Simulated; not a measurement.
# Quasiparticle gap of MoS2 (layers cut from the bulk crystal), part 2 of 2

How far does one-shot GW move the PBEsol gap of MoS2 (layers cut from the bulk crystal)?

PBEsol, then G0W0 on it, plane waves, PAW. Known limits of the many-body steps: finite bands, screening cutoff and k mesh; no spin-orbit coupling in G0W0; screening cutoff under 40 eV in some runs.

So far. Step 2 (Relaxing the structure): The program's warnings for this run: band table not solved further. Step 3 (Bands along the symmetry lines): Over mesh and path the gap is 1.895 eV, direct, at k = (0.333, 0.333, 0.000). The program's warnings for this run: structure snapped to symmetry.

## (4) One-shot GW

G0W0 replaces the xc potential by a self-energy built once from the orbitals of the start. Levels are corrected in the window of bands that the input names, at points of the mesh.

This step: G0W0 on PBEsol, plane waves, PAW.

Input file input.yaml:

```yaml
crystal:
  lattice:
    - [3.1169016631, 0.0, 0.0]
    - [-1.5584508316, 2.6993160213, 0.0]
    - [0.0, 0.0, 29.5]
  atoms:
    - { symbol: S, position: [0.75, 0.25, 0.4469784991] }
    - { symbol: Mo, position: [0.0833333333, 0.9166666667, 0.499998919] }
    - { symbol: S, position: [0.75, 0.25, 0.5530215009] }
  periodic: [true, true, false]
kpoints:
  mp_grid: { grid: [9, 9, 1] }
hamiltonian:
  xc: pbesol
scf:
  occupations: { method: fixed }
  convergence: { dr2_threshold: 1.0e-10 }
gw:
  n_empty_bands: 330
  ecut_chi: 70.0
  qp_bands: [v2, c2]
  qp_kpoints: band_edges
  screening: { model: contour_deformation }
```

Launch:

```bash
> dft run input.yaml --threads 3 --pin off --max-ram 92160MiB --backend cuda --events-out ev --progress --plain --runs-dir out --devices 1 --max-vram 13GiB
```

Numbers of over 12 decimals in the logs are rounded to 6 here.

Log:

```text
[...]
GPUs: using 1 of 1 available (devices: 1).
[...]
GPU FFT provider: cuFFT
GPU libraries: cuBLAS 13.8.2, cuFFT 12.4.0, cuSOLVER 12.3.4
Crystal: 3 atoms, lattice volume = 248.198 Å³
Basis set: ecut = 420 eV, 4803 PW (Γ)
Bands: 17, of which v1, the nominal top of the filled ones, is band 13 counted from 1 (12 counted from 0)
Symmetry: 12 space group operations
[...]
k-points: 12 of 81 (time reversal used)
[...]
GPU buffer pool allocated for 115200 grid points (all kernels)
[...]
SCF iter   1: F=—  HF=-6670.133702 eV  |F-HF|=—  |Δ(HF+E_count)|=         —  Δρ=3.44e-3  dr2=3.98e-2  ethr=1.77e-3  ⟨swp⟩=7.5  Hψ=1446  notcnv=0  defer=23
[...]
SCF iter  10: F=-6670.136697 eV  HF=-6670.136697 eV  |F-HF|=1.55e-11  |Δ(HF+E_count)|=  7.91e-11  Δρ=3.57e-8  dr2=3.49e-12  ethr=1.00e-12  ⟨swp⟩=2.0  Hψ=710  notcnv=0
SCF 1 converged in 10 iterations: F = -6670.136697 eV  dr2 = 3.49e-12
[...]
the band table was solved once the SCF had ended and its energy, with any forces and stress, was formed, with the checks that follow a solve (1834 applications of the Hamiltonian). They found nothing against the state; the energy, forces and stress were not computed again (output.eigenvalues in the input reference)
[...]
NSCF: frozen V_eff on 12 k-points
G₀W₀ screening: q 1/12
[... further progress lines ...]
[...]
SCF converged after 10 iterations
Free energy (F): -6670.136697 eV
[...]
Internal energy: -6670.136697 eV  (E = F + TS)
E sigma→0 (E₀):  -6670.136697 eV
Fermi energy:    -5.936557 eV
[...]
--- Band table (eV; the first three rows and the last of 12) ---
  k-point 0: bands = [... 9 lower, -7.8749, -7.3540, -7.3540, -6.1012, -2.9854, -2.9854, -2.7229, -2.7229]
  k-point 1: bands = [... 9 lower, -8.3216, -7.6548, -7.0176, -6.1754, -3.2441, -3.2003, -2.9402, -2.6624]
  k-point 2: bands = [... 9 lower, -8.2618, -7.7809, -7.1945, -6.6073, -3.7529, -3.3446, -3.0280, -2.0578]
  k-point 11: bands = [... 9 lower, -9.5146, -8.9435, -8.1760, -5.9366, -4.0413, -2.9299, -2.1768, -0.7012]
--- G₀W₀: contour deformation, 6 samples at zero and on the imaginary axis and 2 off it, 81 q-points, 330 empty bands' worth ---
  eigenvalues of the whole cell's RPA ε∞ on this k-mesh (on a slab, of 1 + 4πα/V) = 1.1676, 3.8532, 3.8532; static W/v taken at q = 0 is 0.475435
  gw.qp_kpoints: band_edges: 12 of 12 stored k-points solved, in 1 pass; an edge of the gap read off the rows below is read off those points alone
    ik  band        ε_KS         Σx   Σc(E_QP)       V_xc       Z   E_QP_lin       E_QP  E_QP is
     0    12     -7.3540   -20.3517     1.5308   -18.8486  0.7261    -7.3263    -7.3262  root
     0    13     -6.1012   -18.5192     0.9718   -17.5145  0.7268    -6.1341    -6.1341  root
     0    14     -2.9854   -13.6835    -3.9513   -18.4663  0.7273    -2.1335    -2.1538  root
     0    15     -2.9854   -13.6835    -3.9513   -18.4663  0.7273    -2.1335    -2.1538  root
     1    12     -7.0176   -18.5954     1.9740   -16.3683  0.7302    -7.2722    -7.2707  root
     1    13     -6.1754   -18.8455     1.0201   -17.8101  0.7257    -6.1907    -6.1907  root
     1    14     -3.2441   -13.3469    -3.7935   -17.8829  0.7222    -2.4843    -2.5016  root
     1    15     -3.2003   -13.7418    -4.0069   -18.6115  0.7333    -2.3167    -2.3375  root
     2    12     -7.1945   -18.0638     2.3068   -15.3928  0.7249    -7.5623    -7.5586  root
     2    13     -6.6073   -19.2706     1.2217   -18.0551  0.7210    -6.6011    -6.6011  root
     2    14     -3.7529   -13.1467    -3.7259   -17.6222  0.7306    -2.9877    -3.0033  root
     2    15     -3.3446   -14.4098    -3.8143   -19.0310  0.7199    -2.5178    -2.5377  root
     3    12     -7.1668   -19.5950     1.9786   -17.4887  0.7230    -7.2949    -7.2945  root
     3    13     -7.0073   -18.8277     1.3862   -17.4061  0.7195    -7.0428    -7.0427  root
     3    14     -3.5501   -15.4059    -4.0008   -20.3023  0.7200    -2.6305    -2.6545  root
     3    15     -3.5481   -13.9661    -4.0339   -18.8201  0.7233    -2.7075    -2.7280  root
     4    12     -6.8068   -18.9653     1.9519   -16.8133  0.7294    -7.0079    -7.0069  root
     4    13     -6.7047   -18.2282     1.3793   -16.7169  0.7303    -6.8372    -6.8368  root
     4    14     -3.4757   -16.5527    -4.3266   -21.8661  0.7150    -2.4575    -2.4889  root
     4    15     -3.0706   -15.1596    -4.5127   -20.5612  0.7086    -2.1504    -2.1817  root
     5    12     -6.8413   -18.3857     2.1200   -15.9506  0.7313    -7.1589    -7.1564  root
     5    13     -6.4325   -19.3131     1.1553   -18.1673  0.7225    -6.4230    -6.4230  root
     5    14     -3.7225   -13.1240    -3.6447   -17.5048  0.7305    -2.9715    -2.9864  root
     5    15     -3.3328   -13.8316    -4.1333   -18.8678  0.7370    -2.4075    -2.4300  root
     6    12     -7.1114   -18.5972     2.3026   -15.9704  0.7248    -7.4384    -7.4357  root
     6    13     -6.7915   -19.7286     1.3501   -18.4091  0.7187    -6.7608    -6.7608  root
     6    14     -3.9470   -13.4879    -3.6438   -17.9019  0.7326    -3.1614    -3.1768  root
     6    15     -3.3302   -14.9093    -4.1633   -19.9431  0.7166    -2.4346    -2.4597  root
     7    12     -7.6313   -19.0054     2.5309   -16.1688  0.7125    -7.9398    -7.9370  root
     7    13     -6.5760   -19.2433     1.2990   -17.9244  0.7256    -6.5959    -6.5959  root
     7    14     -3.6289   -14.7072    -3.9189   -19.4733  0.7243    -2.7609    -2.7817  root
     7    15     -3.1137   -15.8941    -4.5664   -21.4027  0.7081    -2.1371    -2.1715  root
     8    12     -7.6668   -18.3751     2.2656   -15.8328  0.7184    -7.9459    -7.9435  root
     8    13     -6.3188   -18.8241     1.1313   -17.6530  0.7310    -6.3586    -6.3585  root
     8    14     -3.4683   -16.3518    -4.1929   -21.4920  0.7150    -2.4922    -2.5210  root
     8    15     -2.8356   -15.6775    -4.6947   -21.2818  0.7033    -1.8882    -1.9259  root
     9    12     -7.3574   -18.9569     2.4491   -16.1946  0.7188    -7.6733    -7.6706  root
     9    13     -6.6228   -19.6269     1.2034   -18.4726  0.7212    -6.5738    -6.5737  root
     9    14     -3.7680   -13.7863    -3.6701   -18.2262  0.7305    -2.9822    -2.9983  root
     9    15     -3.0556   -16.2601    -4.6527   -21.8768  0.7057    -2.0540    -2.0916  root
    10    12     -7.8769   -19.3599     2.6633   -16.4072  0.7058    -8.1693    -8.1663  root
    10    13     -6.2355   -19.1861     0.7957   -18.4628  0.7276    -6.1633    -6.1631  root
    10    14     -3.6955   -15.9046    -3.8438   -20.6372  0.7212    -2.7837    -2.8068  root
    10    15     -2.7174   -12.8443    -4.3693   -18.0910  0.7273    -1.8149    -1.8400  root
    11    12     -8.1760   -19.9780     2.8176   -16.9117  0.6935    -8.4271    -8.4247  root
    11    13     -5.9366   -19.2345     0.4839   -18.8721  0.7295    -5.8153    -5.8151  root
    11    14     -4.0413   -16.1551    -3.6222   -20.6779  0.7271    -3.1202    -3.1407  root
    11    15     -2.9299   -12.5249    -4.2858   -17.6781  0.7314    -2.0394    -2.0625  root
```

Wall time 81 s (1 × NVIDIA H100 80GB HBM3 (shared by 6 runs) with 3 threads of AMD EPYC 7R13 (Zen 3), shared host); peak memory 1.6 GiB.

Numbers from this step:

```yaml
bands_summed: 343
plane_waves_in_the_screening_matrix: 317
q_points_in_the_mesh: 81
g0w0_gap_over_the_corrected_points: 2.638 eV
k_of_the_valence_top: 0.3333, 0.3333, 0
k_of_the_conduction_bottom: 0.1111, 0.2222, 0
starting_gap_on_the_mesh: 1.895 eV
z_at_the_valence_top: 0.7295
z_at_the_conduction_bottom: 0.7326
least_direct_g0w0_gap_over_the_corrected_points: 2.674 eV
```

Over all 12 irreducible mesh points the G0W0 gap is 2.638 eV, from k = (0.333, 0.333, 0.000) to k = (0.111, 0.222, 0.000). The PBEsol gap of this run on the mesh is 1.895 eV. Other states bound it: the two that bound the G0W0 gap lie 1.990 eV apart in PBEsol, so state for state the correction is 2.638 − 1.990 = +0.648 eV, while gap against gap it is 2.638 − 1.895 = +0.743 eV. The program's warnings for this run: structure snapped to symmetry.

Labels follow the order of the start: v1 is the top filled band, c1 the lowest empty one; levels that stay degenerate share a row, the window can cut a multiplet, doubted levels are not marked in this list, bands outside the window were not corrected, and the list may be a part of the corrected levels. Levels before and after the correction, in eV, zero at the valence-band top of each column:

|  | conduction bottom | valence top |
| --- | --- | --- |
| Kohn-Sham | 1.90 | 0.00 |
| G0W0 | 2.64 | 0.00 |

|  | level | occupation | energy (eV) |
| --- | --- | --- | --- |
| Kohn-Sham | (0.111 0.222 0) v2 | 2 | -1.175 |
| Kohn-Sham | (0.111 0.222 0) v1 | 2 | -0.855 |
| Kohn-Sham | (0.111 0.222 0) c1 | 0 | 1.990 |
| Kohn-Sham | (0.111 0.222 0) c2 | 0 | 2.606 |
| Kohn-Sham | (0.333 0.333 0) v2 | 2 | -2.239 |
| Kohn-Sham | (0.333 0.333 0) v1 | 2 | 0.000 |
| Kohn-Sham | (0.333 0.333 0) c1 | 0 | 1.895 |
| Kohn-Sham | (0.333 0.333 0) c2 | 0 | 3.007 |
| G0W0 | (0.111 0.222 0) v2 | 2 | -1.621 |
| G0W0 | (0.111 0.222 0) v1 | 2 | -0.946 |
| G0W0 | (0.111 0.222 0) c1 | 0 | 2.638 |
| G0W0 | (0.111 0.222 0) c2 | 0 | 3.355 |
| G0W0 | (0.333 0.333 0) v2 | 2 | -2.610 |
| G0W0 | (0.333 0.333 0) v1 | 2 | 0.000 |
| G0W0 | (0.333 0.333 0) c1 | 0 | 2.674 |
| G0W0 | (0.333 0.333 0) c2 | 0 | 3.753 |

The parts of the quasiparticle energy for the two states that bound the G0W0 gap, in eV on the run's own scale (QP = start + Σx + Σc − Vxc, with Σc at the quasiparticle energy):

| edge | k | band | start | Σx | Σc | Vxc | Z | QP |
| --- | --- | --- | --- | --- | --- | --- | --- | --- |
| valence top | (0.333, 0.333, 0.000) | 13 | −5.937 | −19.235 | 0.484 | −18.872 | 0.730 | −5.815 |
| conduction bottom | (0.111, 0.222, 0.000) | 14 | −3.947 | −13.488 | −3.644 | −17.902 | 0.733 | −3.177 |

## (5) Spin-orbit coupling

This run has two-component orbitals with spin-orbit coupling.

This step: DFT, PBEsol with spin-orbit coupling, plane waves, PAW.

input.yaml, the sections that differ from step 4:

```yaml
kpoints:
  mp_grid: { grid: [9, 9, 1] }
  band_path:
    path: [[0.0, 0.0, 0.0], [0.5, 0.0, 0.0], [0.3333333333, 0.3333333333, 0.0]]
    npoints: 1
scf:
  occupations: { method: fixed }
  n_extra_bands: 10
magnetization:
  noncollinear: true
  spin_orbit: true
output:
  eigenvalues: true
  forces: true
  stress: true
  write_density: true
  write_potential: true
  elf: true
  volumetric_format: npy
# crystal, hamiltonian: as in step 4
# gw: removed
```

Log:

```text
[...]
GPUs: using 1 of 1 available (devices: 1).
[...]
non-collinear run that drives no moment, with spin-orbit: no starting moment large enough to seed its density (crystal.atoms[].spin), no starting occupations that ask for one, no magnetisation constraint and no magnetic field, so the semilocal B_xc is pinned to zero
[...]
GPU FFT provider: cuFFT
GPU libraries: cuBLAS 13.8.2, cuFFT 12.4.0, cuSOLVER 12.3.4
Crystal: 3 atoms, lattice volume = 248.198 Å³
Basis set: ecut = 420 eV, 4803 PW (Γ), exchange–correlation on 48×48×400 points (8 copies of the dense FFT grid, shifted against one another)
Bands: 36, of which v1, the nominal top of the filled ones, is band 26 counted from 1 (25 counted from 0)
Symmetry: 12 space group operations + 12 with time reversal
[...]
k-points: 12 of 81 (time reversal used)
Projection manifold: j_resolved (fully-relativistic pseudo-atomic orbitals)
[...]
GPU buffer pool allocated for 115200 grid points (all kernels)
[...]
SCF iter   1: F=—  HF=-6672.681380 eV  |F-HF|=—  |Δ(HF+E_count)|=         —  Δρ=3.96e-2  dr2=5.51e0  dr2_m=0.00e0 (ungated)  ethr=3.10e-3  |M|=0.00e0 ∫|m|=0.00e0 μB  |m|>n=0.0e0 m-floor=0.0e0 τ_xc=0.0e0  β_m=0.30  ⟨swp⟩=7.8  Hψ=2753  notcnv=0  defer=60
[...]
SCF iter  10: F=-6671.291748 eV  HF=-6671.291748 eV  |F-HF|=6.14e-9  |Δ(HF+E_count)|=   4.26e-8  Δρ=2.79e-6  dr2=6.64e-9  dr2_m=0.00e0 (ungated)  ethr=3.85e-10  |M|=0.00e0 ∫|m|=0.00e0 μB  |m|>n=0.0e0 m-floor=0.0e0 τ_xc=0.0e0  ⟨swp⟩=42.1  Hψ=6777  notcnv=0
SCF 1 converged in 10 iterations: F = -6671.291748 eV  dr2 = 6.64e-9
[...]
WARN: The input density's exchange-correlation potential varies sharply where the density is thin. Do not read a vacuum level from v_tot or v_xc, or from such a field of the output density. On a cell that repeats whose density bears no net charge and no dipole along the vacuum's axis use v_es (v_loc + v_h of the components); under efield.dipole_correction with no amplitude use v_es + v_field, which holds any external [...]
SCF converged after 10 iterations
Magnetization: |M| = 0.0000 μB,  M = (+0.0000, +0.0000, +0.0000) μB
Absolute magnetization: 0.0000 μB (∫|m|)
  site 0: m = (+0.0000, +0.0000, +0.0000) μB, |m| = 0.0000 μB  (R = 0.98 Å)
  site 1: m = (+0.0000, +0.0000, +0.0000) μB, |m| = 0.0000 μB  (R = 0.98 Å)
  site 2: m = (+0.0000, +0.0000, +0.0000) μB, |m| = 0.0000 μB  (R = 0.98 Å)
Free energy (F): -6671.291748 eV
[...]
Internal energy: -6671.291748 eV  (E = F + TS)
E sigma→0 (E₀):  -6671.291748 eV
Fermi energy:    -5.863242 eV
[...]
--- Forces (eV/Å), atoms counted from 1 ---
  atom   1  S     -0.00000000     0.00000000    -0.05123203
  atom   2  Mo    -0.00000000     0.00000000     0.00000000
  atom   3  S     -0.00000000     0.00000000     0.05123203
  max |Σ_I F_I| component: 5.32e-17 eV/Å
--- 2D stress c σ (N/m, compression-positive) ---
        1.456048       0.000000       0.000000
        0.000000       1.456048       0.000000
        0.000000       0.000000       0.000000
  P = ½ c Tr σ = 1.4560 N/m
--- Band table (eV; the first three rows and the last of 12) ---
  k-point 0: bands = [... 22 lower, -7.3111, -7.3111, -6.0954, -6.0954, -3.0279, -3.0279, -2.9466, -2.9466, ... 6 higher]
  k-point 1: bands = [... 22 lower, -7.0181, -7.0181, -6.1707, -6.1707, -3.2563, -3.2563, -3.1891, -3.1891, ... 6 higher]
  k-point 2: bands = [... 22 lower, -7.1943, -7.1943, -6.6040, -6.6040, -3.7551, -3.7551, -3.3434, -3.3434, ... 6 higher]
  k-point 11: bands = [... 22 lower, -8.1885, -8.1653, -6.0070, -5.8632, -4.0444, -4.0421, -2.9433, -2.9102, ... 6 higher]
```

It took 14 s on 1 × NVIDIA H100 80GB HBM3 (shared by 6 runs) with 3 threads; peak memory 1.1 GiB; 19 s of CPU time.

This step gave:

```yaml
gap: 1.819 eV
valence_top_at: K
conduction_bottom_at: K
least_direct_gap: 1.819 eV
cell_height: 29.5 Å
thickness_between_outer_atoms: 3.128 Å
ionisation_potential_top_face: 5.863 eV
electron_affinity_top_face: 4.044 eV
```

Over mesh and listed points the gap is 1.819 eV, direct, at k = (0.333, 0.333, 0.000). PBEsol+SOC against PBEsol: 1.819 − 1.895 = −0.076 eV, with the same mesh, set of files (read in its fully relativistic form for the spin-orbit run) and cutoff, and both edges at the same k points. The spin-orbit run sees mesh and listed points alone, so its gap is an upper bound: the coupling can move an edge off these points, the more so as this crystal has no centre of inversion, and the change over the zone, its sign included where it is small, is not known. The program's warnings for this run: structure snapped to symmetry; xc potential rough in thin density.

## (6) The runs together

Each gap is the least one over the points named; times are wall times on shared hosts, not benchmarks. A G0W0 time includes the run's own self-consistent start. Runs with listed points see these and the mesh alone, so an edge that moves elsewhere is missed. Rows marked * are further runs, not shown as steps, whose inputs differ from the G0W0 step on the same start in the columns given; solver thresholds can differ too.

| level | mesh | files, cutoff | bands summed, screening | points | gap (eV) | valence top | conduction bottom | least direct gap (eV) | time |
| --- | --- | --- | --- | --- | --- | --- | --- | --- | --- |
| PBEsol | 9×9×1 | soft_2 PAW, 420 eV | - | mesh and path | 1.895 | (0.333, 0.333, 0.000) | (0.333, 0.333, 0.000) | 1.895 | 9.3 s |
| PBEsol+SOC | 9×9×1 | soft_2 PAW, 420 eV | - | mesh and listed points | 1.819 | (0.333, 0.333, 0.000) | (0.333, 0.333, 0.000) | 1.819 | 14 s |
| G0W0@PBEsol* | 9×9×1 | soft_2 PAW, 420 eV | 145, 38 eV | all 12 irreducible mesh points | 2.600 | (0.333, 0.333, 0.000) | (0.111, 0.222, 0.000) | 2.695 | 37 s |
| G0W0@PBEsol | 9×9×1 | soft_2 PAW, 420 eV | 343, 70 eV | all 12 irreducible mesh points | 2.638 | (0.333, 0.333, 0.000) | (0.111, 0.222, 0.000) | 2.674 | 81 s |

## (7) What came out

* PBEsol gap over mesh and path: 1.895 eV, direct, at k = (0.333, 0.333, 0.000)
* G0W0@PBEsol gap over all 12 irreducible mesh points: 2.638 eV, from k = (0.333, 0.333, 0.000) to k = (0.111, 0.222, 0.000)
* PBEsol+SOC gap over mesh and listed points: 1.819 eV
* GW settings: 9×9×1 mesh, 330 empty bands, screening to 70 eV
* known limits: finite bands, screening cutoff and k mesh; no spin-orbit coupling in G0W0; screening cutoff under 40 eV in some runs

**Reading.** Over all 12 irreducible mesh points the G0W0 gap is 2.638 eV, from k = (0.333, 0.333, 0.000) to k = (0.111, 0.222, 0.000). The PBEsol gap of this run on the mesh is 1.895 eV. Other states bound it: the two that bound the G0W0 gap lie 1.990 eV apart in PBEsol, so state for state the correction is 2.638 − 1.990 = +0.648 eV, while gap against gap it is 2.638 − 1.895 = +0.743 eV. The valence state moves by −5.815 − (−5.937) = +0.122 eV and the conduction state by −3.177 − (−3.947) = +0.770 eV, on the run's own scale; with 145 bands the edge states move by +0.465 and +1.076 eV, so the split between the edges depends on the bands and cutoff. Both edges that PBEsol shows over mesh and path lie at k points where levels were corrected. G0W0 has the conduction bottom at another k point than that. Levels at other points were not corrected, so a lower G0W0 gap elsewhere in the zone is not ruled out. From 145 bands and 38 eV to 343 bands and 70 eV the gap moves by 2.638 − 2.600 = +0.038 eV; bands and screening cutoff rise together, so their parts are not told apart. Two runs can't test a law of convergence, so the limit is not known. PBEsol+SOC against PBEsol: 1.819 − 1.895 = −0.076 eV, with the same mesh, set of files (read in its fully relativistic form for the spin-orbit run) and cutoff, and both edges at the same k points. The spin-orbit run sees mesh and listed points alone, so its gap is an upper bound: the coupling can move an edge off these points, the more so as this crystal has no centre of inversion, and the change over the zone, its sign included where it is small, is not known. What spin-orbit coupling does to the G0W0 levels was not computed, so no sum with the G0W0 gap is formed. For the G0W0 step: the program's warnings for this run: structure snapped to symmetry. For the further run with 145 bands on the 9×9×1 mesh, the program warns: structure snapped to symmetry. The G0W0 runs are scalar-relativistic. No pair of G0W0 runs that differ in the mesh alone is shown (9×9×1 is a supercell whose nearest images lie 28 Å apart), so the error from the mesh is not known here. G0W0 is shown with one set of atomic data (soft_2 PAW), so the error from the files is not known here. A screening cutoff under 40 eV is crude: G0W0@PBEsol with 145 bands at 38 eV.

[Paths, hosts, dates, memory and timing lines, banners, echoed tables and standing remarks are left out of the program output.]

[Logs are printed without paths, hosts, clocks, repeated set-up lines and the standing remarks that a program may print on its own settings, such as how far it seeks lower states.]

[Runs of the session that timed out or met a known fault of the program may be left out.]

[Cells called generated may have been cut or substituted from an entry of the Crystallography Open Database or the Materials Project.]

[Hosts, paths, dates, database ids (printed as entryN), source tags and the programs' standing remarks are cut or masked in the printed files.]
